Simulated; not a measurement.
# Fitting and testing ρ(T) of Te2Pt (P-3m1)

Aim: condense the phonon-limited resistivity of Te2Pt (P-3m1) into a transport Debye temperature and an amplitude, and test the fit on a temperature held back.

The resistivities were computed with an electronic-structure code (DFT PBE, scalar-relativistic, plane waves, PAW; PAW set soft_1) from the linearised Boltzmann equation with harmonic phonons, on q 3×3×3, k 15×15×9, scattering 24×24×16; the fit below is done by hand on them.

### Step 1. What is given

The structure is trigonal, space group P-3m1 (No. 164). The conventional cell has a = 4.092 Å, b = 4.092 Å, c = 5.354 Å, α = 90.00°, β = 90.00°, γ = 120.00°. Around Te on site d lie 3 Pt at 2.73 Å. Pt on site a has 6 Te at 2.73 Å as nearest neighbours.

This is the relaxed cell of the run, from steps not shown here.

The mean resistivity of the three axes from 50 to 800 K, with one row held back; the colder rows stay outside the fit and test it at the end:

```tsv
T (K)	ρ (μΩ cm)
50	2.098
80	5.051
100	7.041
150	11.78
200	16.27
273	22.59
300	24.88
400	33.17
500	41.15
600	?
800	62.91
```

No spin–orbit coupling, which matters for Pt.

### Step 2. Model and fit

Bloch and Grüneisen's form is ρ(T) = A (T/Θ)⁵ J₅(Θ/T), with J₅(z) the integral of x⁵/((eˣ − 1)(1 − e⁻ˣ)) from 0 to z. It goes as T⁵ far below Θ and as A T/(4Θ) far above. For a trial Θ the best A is the geometric mean of ρ/[(T/Θ)⁵ J₅] over the rows, and the scatter of that ratio measures the fit:

```tsv
Θ (K)	A (μΩ cm)	scatter (%)
112	34.50	12.6
148	47.29	7.3
168	54.98	4.1
186	62.32	2.2
204	70.09	4.2
232	83.16	9.8
280	108.7	20.6
```

The scatter is least at Θ = 186 K, with A = 62.32 μΩ cm (2.2 % r.m.s.).

```tsv
T (K)	computed	fit
50	2.098	2.118
80	5.051	5.036
100	7.041	6.954
150	11.78	11.55
200	16.27	15.97
273	22.59	22.29
300	24.88	24.60
400	33.17	33.10
500	41.15	41.56
800	62.91	66.81
```

### Step 3. The row held back

At T = 600 K, Θ/T = 0.310, J₅ = 0.002297 and (T/Θ)⁵ = 349.3, so the fit gives 49.99 μΩ cm. The computed value is 48.77 μΩ cm: the fit is off by +2.49 %. Outside its range, at 20 K, it gives 0.101 against 0.171 μΩ cm computed, 0.59 times that; at that temperature the run's own test moves by 11 % between meshes in the component that moves most. Among the rows used, the largest miss is +6.2 %, at 800 K.

### Step 4. Reading Θ and A

Θ = 186 K is 1.47 times ħω_log/k_B (127 K) and 0.78 of the highest phonon frequency (239 K). The high-temperature slope of the fit, A/(4Θ), is 0.0838 μΩ cm/K. The same slope from the run's transport coupling and plasma energy, 2π k_B λ_tr/(ħ ε₀ ω_p²) with λ_tr = 0.388, 0.388, 0.372 (xx, yy, zz) and ħω_p = 4.27, 4.27, 4.02 (xx, yy, zz) eV, is 0.0879 μΩ cm/K in the mean of the axes, +5.0 % from it. For comparison, the computed rows rise by 0.0707 μΩ cm/K between the two hottest.

### Step 5. Results

```json
{
 "Θ": "186 K",
 "A": "62.32 μΩ cm",
 "scatter of the fit": "2.2 %",
 "held-back row at 600 K, fit against computed": "49.99 against 48.77 μΩ cm"
}
```

In words: Two numbers, Θ = 186 K and A = 62.3 μΩ cm, hold the computed ρ(T) from 50 to 800 K within 2.24 % r.m.s. and predict the held-back row within 2.49 %. At 20 K, outside the rows fitted, it gives 0.59 times the computed value. The misses are not random: the largest is +6.2 %, at 800 K. By the run's own test the resistivity at 300 K moves by 9 % between its two finest scattering meshes, in the component that moves most. Spin–orbit coupling is left out. The relaxed volume lies +7.2 % from the database entry, whose temperature is not recorded here; volume shifts the phonons and ρ. The fit describes the calculation: impurities, thermal expansion, changes of phase and anharmonicity are in neither.

Measured cost: 96 s on 1 × NVIDIA GB200 (shared by up to 2 runs) with 16 threads of Arm Neoverse V2, shared host (DFPT phonons and electron-phonon coupling, PBE, Te2Pt, 3 atoms, k-mesh 15×15×9, cutoff 420 eV, q-mesh 3×3×3, dense mesh 24×24×16).

[Logs are printed without paths, hosts, clocks, repeated set-up lines and the standing remarks that a program may print on its own settings, such as how far it seeks lower states.]

[Hosts, paths, dates, database ids (printed as entryN), source tags and the programs' standing remarks are cut or masked in the printed files.]
